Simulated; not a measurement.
# CdMoO4 (I4_1/a): converging the G0W0 gap

How do accuracy and time trade against each other in G0W0 on CdMoO4 (I4_1/a)?

Program: an electronic-structure code. Level of theory: G0W0 on LDA, plane waves, PAW. Results are calculated unless marked as measured.

## 1. Starting point

It takes space group I4_1/a (No. 88, tetragonal). Conventional cell: a = 5.156 Å, b = 5.156 Å, c = 11.196 Å, α = 90.00°, β = 90.00°, γ = 90.00°. Cd has 8 O at 2.40 to 2.41 Å nearest. Mo has 4 O at 1.78 Å nearest. O has 1 Mo at 1.78 Å and 2 Cd at 2.40 to 2.41 Å nearest. Farther neighbours and most contacts between anions are not listed.

Coordinates:

```cif
data_structure
_symmetry_space_group_name_H-M 'I4_1/a:1'
_symmetry_Int_Tables_number 88
_cell_length_a 5.1560
_cell_length_b 5.1560
_cell_length_c 11.1960
_cell_angle_alpha 90.000
_cell_angle_beta 90.000
_cell_angle_gamma 90.000
_cell_volume 297.64
loop_
_atom_site_label
_atom_site_type_symbol
_atom_site_symmetry_multiplicity
_atom_site_Wyckoff_symbol
_atom_site_fract_x
_atom_site_fract_y
_atom_site_fract_z
_atom_site_occupancy
Cd1 Cd 4 a 0.00000 0.50000 0.25000 1
Mo1 Mo 4 b 0.50000 0.00000 0.25000 1
O1 O 16 f 0.74382 0.84346 0.16350 1
```

Geometry: measured cell, ions relaxed with LDA. The runs that relaxed it are not among those shown. The default PAW set here is soft_2. Its files were made with PBE.

## 2. 134 empty bands, screening to 54 eV

Now the one-shot GW correction: screening in the RPA, then the self-energy of the levels asked for.

input.yaml

```yaml
crystal:
  lattice:
    - [-2.578, 2.578, 5.598]
    - [2.578, -2.578, 5.598]
    - [2.578, 2.578, -5.598]
  atoms:
    - { symbol: Cd, position: [0.75, 0.25, 0.5] }
    - { symbol: Cd, position: [0.0, 0.0, 0.0] }
    - { symbol: Mo, position: [0.25, 0.75, 0.5] }
    - { symbol: Mo, position: [0.5, 0.5, 0.0] }
    - { symbol: O, position: [0.0069584136, 0.907320453, 0.5872757431] }
    - { symbol: O, position: [0.657320453, 0.57004471, 0.4003620394] }
    - { symbol: O, position: [0.32004471, 0.4196826705, 0.4127242569] }
    - { symbol: O, position: [0.1696826705, 0.2569584136, 0.5996379606] }
    - { symbol: O, position: [0.7430415864, 0.342679547, 0.9127242569] }
    - { symbol: O, position: [0.092679547, 0.67995529, 0.0996379606] }
    - { symbol: O, position: [0.42995529, 0.8303173295, 0.0872757431] }
    - { symbol: O, position: [0.5803173295, 0.9930415864, 0.9003620394] }
kpoints:
  mp_grid: { grid: [4, 4, 4] }
hamiltonian:
  xc: lda
scf:
  occupations: { method: fixed }
gw:
  n_empty_bands: 134
  ecut_chi: 54
  qp_bands: [v4, c4]
  qp_kpoints: band_edges
  screening: { model: contour_deformation }
```

Command:

```console
dft run input.yaml --threads 3 --pin off --max-ram 92160MiB --backend cuda --events-out ev --progress --plain --runs-dir out --devices 1 --max-vram 13GiB
```

Numbers of over 12 decimals in the logs are rounded to 6 here.

What it wrote:

```text
GPUs: using 1 of 1 available (devices: 1).
Engine: dft, x86_64-unknown-linux-gnu
Pseudopotentials: kind: paw
Pseudopotential: Cd, paw, valence charge 20, recommended cutoff 420 eV (normal), Cd.paw
Pseudopotential: Mo, paw, valence charge 14, recommended cutoff 420 eV (normal), Mo.paw
Pseudopotential: O, paw, valence charge 6, recommended cutoff 420 eV (normal), O.paw
Functional definition: SPW92
  exchange = slater_x
  correlation = pw_c
device memory: the entry about to start is reckoned to put 4.2 GiB on a device that reports 54.5 GiB free (of which the cap on the GPU budget leaves the run 13.0 GiB)
GPU FFT provider: cuFFT
GPU libraries: cuBLAS 13.8.2, cuFFT 12.4.0, cuSOLVER 12.3.4
Crystal: 12 atoms, lattice volume = 148.819 Å³
Basis set: ecut = 420 eV, 2899 PW (Γ)
Bands: 70, of which v1, the nominal top of the filled ones, is band 58 counted from 1 (57 counted from 0)
Symmetry: 8 space group operations
Space group: I41/a (ITA 88), of the structure as read, at distance tolerance 5.3e-5 Å
k-points: 14 of 64
Non-local potential: Cd, projectors of the file, l = 0: 3, l = 1: 2, l = 2: 2, l = 3: 1
Non-local potential: Mo, projectors of the file, l = 0: 3, l = 1: 2, l = 2: 2, l = 3: 1
Non-local potential: O, projectors of the file, l = 0: 2, l = 1: 2, l = 2: 1
PAW form: soft (Blöchl's): semilocal exchange-correlation on the pseudo side does not see the compensation charge
PAW frozen core: Cd, regenerated for the run's functional, and the local potential with it (the file was generated under x = pbe(κ = 0.804, μ = 0.219515), c = pbe(β = 0.066725))
PAW frozen core: Mo, regenerated for the run's functional, and the local potential with it (the file was generated under x = pbe(κ = 0.804, μ = 0.219515), c = pbe(β = 0.066725))
PAW frozen core: O, regenerated for the run's functional, and the local potential with it (the file was generated under x = pbe(κ = 0.804, μ = 0.219515), c = pbe(β = 0.066725))
PAW one-centre angular grid: Cd, 590 points (default); XC on 64 Gauss nodes
PAW one-centre angular grid: Mo, 590 points (default); XC on 64 Gauss nodes
PAW one-centre angular grid: O, 110 points (default); XC on 64 Gauss nodes
Initial density: superposition of atomic densities (neutral atoms: chi_scale 0, normalization atom), corrected by the library's trained network
Initial wavefunctions: pseudopotential atomic-orbital guess
GPU buffer pool allocated for 91125 grid points (all kernels)
GPU transforms: local potential and band sums: pruned to the plane-wave sphere, on 45×45×45
Functional: x = slater, c = lda
SCF iter   1: F=—  HF=-30364.171983 eV  |F-HF|=—  |Δ(HF+E_count)|=         —  Δρ=1.83e-2  dr2=4.22e-1  ethr=1.77e-3  ⟨swp⟩=4.5  Hψ=3181  notcnv=0  defer=120
preconditioner: auto → Resta (q_TF=auto, 2.617 Å⁻¹)  ε∞=7.4  [insulator: Δε(μ)=2.130 eV  Ē_g=11.035 eV  n_scr=36 (ndim 8)  ℏωp=27.9 eV  f_vac=0.048  ε∞_Penn≈7.4]
SCF iter   2: F=—  HF=-30364.080065 eV  |F-HF|=—  |Δ(HF+E_count)|=   9.19e-2  Δρ=6.76e-3  dr2=7.99e-2  ethr=3.64e-4  ⟨swp⟩=2.4  Hψ=1629  notcnv=0  defer=139
SCF iter   3: F=—  HF=-30364.066215 eV  |F-HF|=—  |Δ(HF+E_count)|=   1.38e-2  Δρ=3.16e-3  dr2=1.33e-2  ethr=6.89e-5  ⟨swp⟩=2.0  Hψ=1296  notcnv=0  defer=140
SCF iter   4: F=—  HF=-30364.062839 eV  |F-HF|=—  |Δ(HF+E_count)|=   3.38e-3  Δρ=1.19e-3  dr2=2.05e-3  ethr=1.15e-5  ⟨swp⟩=2.0  Hψ=1293  notcnv=0  defer=140
SCF iter   5: F=—  HF=-30364.062313 eV  |F-HF|=—  |Δ(HF+E_count)|=   5.26e-4  Δρ=2.19e-4  dr2=8.56e-5  ethr=1.76e-6  ⟨swp⟩=2.0  Hψ=1305  notcnv=0  defer=118
SCF iter   6: F=—  HF=-30364.062310 eV  |F-HF|=—  |Δ(HF+E_count)|=   3.23e-6  Δρ=6.12e-5  dr2=5.03e-6  ethr=7.38e-8  ⟨swp⟩=2.0  Hψ=1297  notcnv=0  defer=104
SCF iter   7: F=—  HF=-30364.062312 eV  |F-HF|=—  |Δ(HF+E_count)|=   2.18e-6  Δρ=1.19e-5  dr2=2.71e-7  ethr=4.34e-9  ⟨swp⟩=1.9  Hψ=1362  notcnv=0  defer=104
SCF iter   8: F=-30364.062312 eV  HF=-30364.062312 eV  |F-HF|=3.13e-9  |Δ(HF+E_count)|=   4.98e-8  Δρ=2.88e-6  dr2=1.37e-8  ethr=8.62e-11  ⟨swp⟩=8.0  Hψ=2965  notcnv=0
SCF 1 converged in 8 iterations: F = -30364.062312 eV  dr2 = 1.37e-8
  greatest PAW one-centre occupation: 1.000 electrons in one spin orbital (limit 2), on the Cd atom at site 1 (counted from 0), in its partial waves of l = 0
device memory: the entry about to start is reckoned to put 5.3 GiB (of the 5.4 GiB reckoned in all, the device holds 0.1 GiB already) on a device that reports 53.9 GiB free (of which the cap on the GPU budget leaves the run 12.9 GiB)
NSCF: frozen V_eff on 14 k-points
the band table was solved once the SCF had ended and its energy, with any forces and stress, was formed, with the checks that follow a solve (3501 applications of the Hamiltonian). They found nothing against the state; the energy, forces and stress were not computed again (output.eigenvalues in the input reference)
device memory: the entry about to start is reckoned to put 4.1 GiB on a device that reports 52.6 GiB free (of which the cap on the GPU budget leaves the run 13.0 GiB)
NSCF: frozen V_eff on 14 k-points
G₀W₀ screening: q 1/14
[... further progress lines ...]
device memory: the entry about to start is reckoned to put 1.3 GiB on a device that reports 49.2 GiB free (of which the cap on the GPU budget leaves the run 13.0 GiB)
NSCF: frozen V_eff on 1 k-points
device memory: the entry about to start is reckoned to put 1.3 GiB on a device that reports 49.2 GiB free (of which the cap on the GPU budget leaves the run 13.0 GiB)
NSCF: frozen V_eff on 1 k-points
SCF converged after 8 iterations
Free energy (F): -30364.062312 eV
Harris-Foulkes:  -30364.062312 eV  (|F-HF|=3.13e-9)
Internal energy: -30364.062312 eV  (E = F + TS)
E sigma→0 (E₀):  -30364.062312 eV
Fermi energy:    8.505778 eV
--- Per-component energies (eV) ---
  E_band       = -1298.426059
  E_kinetic    = 3271.494528
  E_local      = -11398.085014  (includes V_loc(G=0)·N_el)
  E_nonlocal   = 778.302688
  E_hartree    = 4679.465808
  E_xc         = -1286.073494
  E_vxc        = -1633.079605  (∫ρ·V_xc dr)
  E_paw        = -15252.224312  (= ΣΔE_a)
  E_vpaw       = -1676.008534  (= ΣTr[D̂ρ^β])
  E_aug_tail   = 0.020001  (compensation charges beyond the density's cutoff)
  E_ewald      = -11160.216658
  E_core_change = 3.254142  (= ΣΔE_core)
  E_smearing   = -0.000000  (= −TS)
  E_closure    = 0.000000  (closes the sum)
  Σ components = -30364.062312   (vs F -30364.062312, Δ=0.00e0)
--- Band table (eV; the first three rows and the last of 14) ---
  k-point 0: bands = [... 54 lower, 7.9366, 8.2675, 8.5058, 8.5058, 10.8534, 12.1239, 12.3906, 12.5476, ... 8 higher]
  k-point 1: bands = [... 54 lower, 7.9423, 8.0444, 8.0550, 8.4473, 11.5704, 12.3085, 12.4132, 12.4962, ... 8 higher]
  k-point 2: bands = [... 54 lower, 7.9381, 7.9381, 7.9802, 7.9802, 12.3394, 12.3394, 12.5192, 12.5192, ... 8 higher]
  k-point 13: bands = [... 54 lower, 8.2746, 8.2746, 8.4010, 8.4010, 11.0668, 11.0668, 12.5044, 12.5044, ... 8 higher]
--- G₀W₀: contour deformation, 6 samples at zero and on the imaginary axis and 2 off it, 64 q-points, 134 empty bands' worth ---
  eigenvalues of the whole cell's RPA ε∞ on this k-mesh (on a slab, of 1 + 4πα/V) = 4.8830, 5.0278, 5.0278; static W/v taken at q = 0 is 0.200546
  gw.qp_kpoints: band_edges: 12 of 14 stored k-points solved, in 1 pass; an edge of the gap read off the rows below is read off those points alone
    valence top: of the k-points left out ik 2 came nearest to being solved in a further pass, in band 56 (counted from 1, as in the quasiparticle table): it holds the edge there only if its correction is more favourable than any solved in that band by at least 0.553 eV; those differ by 0.073 eV
    conduction bottom: of the k-points left out ik 8 came nearest to being solved in a further pass, in band 61 (counted from 1, as in the quasiparticle table): it holds the edge there only if its correction is more favourable than any solved in that band by at least 1.564 eV; those differ by 0.287 eV
    ik  band        ε_KS         Σx   Σc(E_QP)       V_xc       Z   E_QP_lin       E_QP  E_QP is
     0    55      7.9366   -26.0043     4.6236   -21.4026  0.7428     7.9585     7.9585  root
     0    56      8.2675   -26.1547     4.7455   -21.4353  0.7411     8.2936     8.2937  root
     0    57      8.5058   -26.1662     4.7887   -21.4138  0.7413     8.5420     8.5420  root
     0    58      8.5058   -26.1662     4.7887   -21.4138  0.7413     8.5420     8.5420  root
     0    59     10.8534   -14.4905    -3.9151   -20.1118  0.7894    12.6004    12.5596  root
     0    60     12.1239   -16.0940    -4.0223   -21.9478  0.7712    14.0173    13.9555  root
     0    61     12.3906   -14.3760    -3.8779   -19.8130  0.7788    13.9938    13.9496  root
     0    62     12.5476   -16.9678    -3.8633   -22.6786  0.7631    14.4669    14.3952  root
     1    55      7.9423   -25.7954     4.7996   -20.9760  0.7370     7.9224     7.9224  root
     1    56      8.0444   -25.8132     4.8494   -20.9457  0.7371     8.0263     8.0263  root
     1    57      8.0550   -26.3558     4.6703   -21.6876  0.7434     8.0570     8.0570  root
     1    58      8.4473   -26.5599     4.7847   -21.7977  0.7425     8.4698     8.4698  root
     1    59     11.5704   -15.3959    -3.9963   -21.1571  0.7761    13.3895    13.3353  root
     1    60     12.3085   -16.2616    -4.0463   -22.1469  0.7683    14.2138    14.1475  root
     1    61     12.4132   -16.2689    -3.9941   -22.0622  0.7635    14.2830    14.2125  root
     1    62     12.4962   -15.5480    -4.0425   -21.3659  0.7749    14.3313    14.2716  root
     3    55      7.8707   -26.4938     4.7357   -21.7264  0.7425     7.8390     7.8390  root
     3    56      8.2217   -26.0558     4.7564   -21.3100  0.7405     8.2323     8.2323  root
     3    57      8.3200   -26.0788     4.7916   -21.3115  0.7396     8.3442     8.3442  root
     3    58      8.4221   -26.3323     4.7432   -21.6125  0.7429     8.4455     8.4455  root
     3    59     11.2620   -14.9005    -3.9740   -20.6112  0.7826    13.0486    12.9988  root
     3    60     12.1080   -15.2252    -3.9915   -20.9537  0.7788    13.8975    13.8450  root
     3    61     12.3102   -15.7440    -4.0125   -21.5290  0.7724    14.1418    14.0827  root
     3    62     12.5286   -16.8242    -3.9883   -22.6646  0.7596    14.4586    14.3807  root
[...]
13    55      8.2746   -26.4215     4.6660   -21.7844  0.7440     8.3036     8.3036  root
    13    56      8.2746   -26.4215     4.6660   -21.7844  0.7440     8.3036     8.3036  root
    13    57      8.4010   -25.9290     4.7841   -21.1760  0.7393     8.4320     8.4320  root
    13    58      8.4010   -25.9290     4.7841   -21.1760  0.7393     8.4320     8.4320  root
    13    59     11.0668   -13.9348    -4.0468   -19.6620  0.7944    12.7868    12.7472  root
    13    60     11.0668   -13.9348    -4.0468   -19.6620  0.7944    12.7868    12.7472  root
    13    61     12.5044   -16.9812    -3.9526   -22.7800  0.7617    14.4243    14.3507  root
    13    62     12.5044   -16.9812    -3.9526   -22.7800  0.7617    14.4243    14.3507  root
```

Wall time 38 s (1 × NVIDIA H100 80GB HBM3 (shared by 6 runs) with 3 threads of AMD EPYC 7R13 (Zen 3), shared host); peak memory 1.3 GiB; 54 s of CPU time.

In the SCF lines HF is the Harris–Foulkes energy and dr2 the Hartree energy of the density residual, in eV; the loop may stop once dr2 is under the threshold and the program's other checks hold. Hψ counts applications of the Hamiltonian.

This step gave:

```yaml
bands_summed: 192
rpa_eps_infinity_on_this_mesh_eigenvalues: 4.883, 5.028, 5.028
plane_waves_in_the_screening_matrix: 123
q_points_in_the_mesh: 64
g0w0_gap_on_the_mesh: 3.960 eV
k_of_the_valence_top: 0, 0, 0
k_of_the_conduction_bottom: 0.25, 0.25, -0.25
starting_gap_on_the_mesh: 2.298 eV
z_at_the_valence_top: 0.7413
z_at_the_conduction_bottom: 0.7937
least_direct_g0w0_gap_on_the_computed_points: 4.018 eV
```

The gap on the mesh goes from 2.30 eV to 3.96 eV, a correction of +1.66 eV. Between the two edge states, bare exchange in place of the xc potential would open the gap by 10.47 eV, and correlation takes back 8.80 eV.

## 3. 379 empty bands, screening to 108 eV

Bands and screening cutoff are moved together, since each hides the error of the other.

input.yaml: that of step 2 with these lines changed.

```diff
@@ -25,4 +25,4 @@
 gw:
-  n_empty_bands: 134
-  ecut_chi: 54
+  n_empty_bands: 379
+  ecut_chi: 108
   qp_bands: [v4, c4]
```

What it wrote:

```text
GPUs: using 1 of 1 available (devices: 1).
[...]
GPU FFT provider: cuFFT
GPU libraries: cuBLAS 13.8.2, cuFFT 12.4.0, cuSOLVER 12.3.4
Crystal: 12 atoms, lattice volume = 148.819 Å³
Basis set: ecut = 420 eV, 2899 PW (Γ)
Bands: 70, of which v1, the nominal top of the filled ones, is band 58 counted from 1 (57 counted from 0)
Symmetry: 8 space group operations
[...]
k-points: 14 of 64
[...]
GPU buffer pool allocated for 91125 grid points (all kernels)
[...]
SCF iter   1: F=—  HF=-30364.171983 eV  |F-HF|=—  |Δ(HF+E_count)|=         —  Δρ=1.83e-2  dr2=4.22e-1  ethr=1.77e-3  ⟨swp⟩=4.5  Hψ=3181  notcnv=0  defer=120
[...]
SCF iter   8: F=-30364.062312 eV  HF=-30364.062312 eV  |F-HF|=3.13e-9  |Δ(HF+E_count)|=   4.98e-8  Δρ=2.88e-6  dr2=1.37e-8  ethr=8.62e-11  ⟨swp⟩=8.0  Hψ=2965  notcnv=0
SCF 1 converged in 8 iterations: F = -30364.062312 eV  dr2 = 1.37e-8
[...]
NSCF: frozen V_eff on 14 k-points
[...]
G₀W₀ screening: q 1/14
[... further progress lines ...]
[...]
SCF converged after 8 iterations
Free energy (F): -30364.062312 eV
[...]
Internal energy: -30364.062312 eV  (E = F + TS)
E sigma→0 (E₀):  -30364.062312 eV
Fermi energy:    8.505778 eV
[...]
--- Band table (eV; the first three rows and the last of 14) ---
  k-point 0: bands = [... 54 lower, 7.9366, 8.2675, 8.5058, 8.5058, 10.8534, 12.1239, 12.3906, 12.5476, ... 8 higher]
  k-point 1: bands = [... 54 lower, 7.9423, 8.0444, 8.0550, 8.4473, 11.5704, 12.3085, 12.4132, 12.4962, ... 8 higher]
  k-point 2: bands = [... 54 lower, 7.9381, 7.9381, 7.9802, 7.9802, 12.3394, 12.3394, 12.5192, 12.5192, ... 8 higher]
  k-point 13: bands = [... 54 lower, 8.2746, 8.2746, 8.4010, 8.4010, 11.0668, 11.0668, 12.5044, 12.5044, ... 8 higher]
[...]
bands read: the sum over 437 bands ends inside a degenerate multiplet in 3 slots, whose members it reads at an even weight; the widest, k=2: bands 437 to 438 (counted from 1) at 1/2 each
[...]
0    55      7.9366   -26.0043     4.3683   -21.4026  0.7345     7.7023     7.7032  root
     0    56      8.2675   -26.1547     4.4956   -21.4353  0.7328     8.0429     8.0437  root
     0    57      8.5058   -26.1662     4.5425   -21.4138  0.7326     8.2951     8.2958  root
     0    58      8.5058   -26.1662     4.5425   -21.4138  0.7326     8.2951     8.2958  root
     0    59     10.8534   -14.4905    -4.3015   -20.1118  0.7834    12.1948    12.1732  root
     0    60     12.1239   -16.0940    -4.4025   -21.9478  0.7639    13.6094    13.5752  root
     0    61     12.3906   -14.3760    -4.1896   -19.8130  0.7714    13.6635    13.6380  root
     0    62     12.5476   -16.9678    -4.2413   -22.6786  0.7551    14.0566    14.0171  root
[...]
13    59     11.0668   -13.9348    -4.4231   -19.6620  0.7887    12.3920    12.3708  root
    13    60     11.0668   -13.9348    -4.4231   -19.6620  0.7887    12.3920    12.3708  root
    13    61     12.5044   -16.9812    -4.3286   -22.7800  0.7536    14.0154    13.9747  root
    13    62     12.5044   -16.9812    -4.3286   -22.7800  0.7536    14.0154    13.9747  root
```

It took 56 s on 1 × NVIDIA H100 80GB HBM3 (shared by 6 runs) with 3 threads; peak memory 1.8 GiB; 96 s of CPU time.

This step gave:

```
bands summed                                 : 437
RPA ε∞ on this mesh (eigenvalues)            : 4.845, 4.997, 4.997
plane waves in the screening matrix          : 397
q-points in the mesh                         : 64
G0W0 gap on the mesh                         : 3.820 eV
k of the valence top                         : 0, 0, 0
k of the conduction bottom                   : 0.25, 0.25, -0.25
starting gap on the mesh                     : 2.298 eV
Z at the valence top                         : 0.7326
Z at the conduction bottom                   : 0.7880
least direct G0W0 gap on the computed points : 3.877 eV
```

Against the run with 4×4×4 mesh, 134 empty bands, screening to 54 eV, the gap moves by −0.14 eV.

## 4. 816 empty bands, screening to 180 eV

input.yaml: that of step 3 with these lines changed.

```diff
@@ -25,4 +25,4 @@
 gw:
-  n_empty_bands: 379
-  ecut_chi: 108
+  n_empty_bands: 816
+  ecut_chi: 180.0
   qp_bands: [v4, c4]
```

What it wrote:

```text
GPUs: using 1 of 1 available (devices: 1).
[...]
GPU FFT provider: cuFFT
GPU libraries: cuBLAS 13.8.2, cuFFT 12.4.0, cuSOLVER 12.3.4
Crystal: 12 atoms, lattice volume = 148.819 Å³
Basis set: ecut = 420 eV, 2899 PW (Γ)
Bands: 70, of which v1, the nominal top of the filled ones, is band 58 counted from 1 (57 counted from 0)
Symmetry: 8 space group operations
[...]
k-points: 14 of 64
[...]
0    62     12.5476   -16.9678    -4.4824   -22.6786  0.7508    13.8024    13.7761  root
[...]
13    59     11.0668   -13.9348    -4.6102   -19.6620  0.7858    12.1989    12.1838  root
    13    60     11.0668   -13.9348    -4.6102   -19.6620  0.7858    12.1989    12.1838  root
    13    61     12.5044   -16.9812    -4.5678   -22.7800  0.7493    13.7626    13.7354  root
    13    62     12.5044   -16.9812    -4.5678   -22.7800  0.7493    13.7626    13.7354  root
[key lines of the parts left out:]
SCF converged after 8 iterations
Free energy (F): -30364.062312 eV
Fermi energy:    8.505778 eV
```

The job ended after 3.2 min (1 × NVIDIA H100 80GB HBM3 (shared by 6 runs) with 3 threads; peak memory 3.5 GiB).

Numbers from this step:

```
bands summed                                 : 874
RPA ε∞ on this mesh (eigenvalues)            : 4.823, 4.974, 4.974
plane waves in the screening matrix          : 833
G0W0 gap on the mesh                         : 3.882 eV
k of the valence top                         : 0, 0, 0
k of the conduction bottom                   : 0.25, 0.25, -0.25
starting gap on the mesh                     : 2.298 eV
least direct G0W0 gap on the computed points : 3.931 eV
```

Against the run with 4×4×4 mesh, 379 empty bands, screening to 108 eV, the gap moves by +0.06 eV.

(Continued in part 2 of 2.)

[Paths, hosts, dates, memory and timing lines, banners, echoed tables and standing remarks are left out of the program output.]

[Logs are printed without paths, hosts, clocks, repeated set-up lines and the standing remarks that a program may print on its own settings, such as how far it seeks lower states.]

[Runs of the session that timed out or met a known fault of the program may be left out.]

[Cells called generated may have been cut or substituted from an entry of the Crystallography Open Database or the Materials Project.]

[Hosts, paths, dates, database ids (printed as entryN), source tags and the programs' standing remarks are cut or masked in the printed files.]
